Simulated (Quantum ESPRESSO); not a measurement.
# MgS: electronic free energy of the static lattice less the lowest against volume, fitted and tested on a withheld row

System: MgS, 1 Mg and 1 S in the cell, space group F-43m. From the study “MgS (F-43m): phonon frequency against volume, with a fit”.

Method: DFT LDA, scalar-relativistic, plane waves, GBRV ultrasoft pseudopotentials (Quantum ESPRESSO 7.5). Settings shared by all rows: cutoff 55 Ry, 8×8×8 k-mesh, fixed occupations, SCF threshold 1.00e-12 Ry.

Each row is one run; the cell is scaled evenly and the fractional positions agree within 0.0002.

Computed values, one withheld (times on 4 MPI ranks of Arm Neoverse V1, shared host):

| volume (Å³/atom) | electronic free energy of the static lattice less the lowest (meV/atom) | time |
| --- | --- | --- |
| 20.556 | 17.11 | 7.2 s |
| 21.212 | ? | 7.8 s |
| 21.868 | 0.00 | 8.2 s |
| 22.524 | 3.43 | 7.9 s |
| 23.18 | 13.40 | 9.3 s |

Choose a law, fit it, and give the withheld electronic free energy of the static lattice less the lowest (volume = 21.212 Å³/atom).

**Law.** Energy against volume follows the Birch–Murnaghan form, which is a polynomial in the Eulerian strain: second order (which fixes B′ at 4), a parabola in t = (V/21.868)^(−2/3) − 1. In symbols, E = c0 + c1 t + c2 t², with electronic free energy of the static lattice less the lowest in meV/atom.

**Fit.** Least squares on 4 rows gives c0 = -0.0021984, c1 = 8.3597 and c2 = 9451.76.

```
volume (Å³/atom)          t  computed     fit  computed − fit
          20.556    0.04211     17.11  17.110           0.000
          21.868          0      0.00  -0.002           0.002
          22.524  -0.019512      3.43   3.433          -0.003
           23.18  -0.038099     13.40  13.399           0.001
```

The slope vanishes at t = -4.42e-4, so the minimum lies at V = 21.868 × (1 + t)^(−3/2) = 21.88 Å³/atom. There B = V d²E/dV² = (4/9)(1 + t)² (d²E/dt²) / V = 61.5 GPa.

**Prediction.** At volume = 21.212 Å³/atom, t = 0.020512, so the law predicts 4.146 meV/atom. The computed value is 4.14 meV/atom, within one unit of its last digit of the prediction. The row lies between fitted rows, so this is an interpolation.

[Host names and launcher messages were left out of these logs when they were recorded.]

[Logs are printed without paths, hosts, clocks, repeated set-up lines and the standing remarks that a program may print on its own settings, such as how far it seeks lower states.]

[Hosts, paths, dates, database ids (printed as entryN), source tags and the programs' standing remarks are cut or masked in the printed files.]
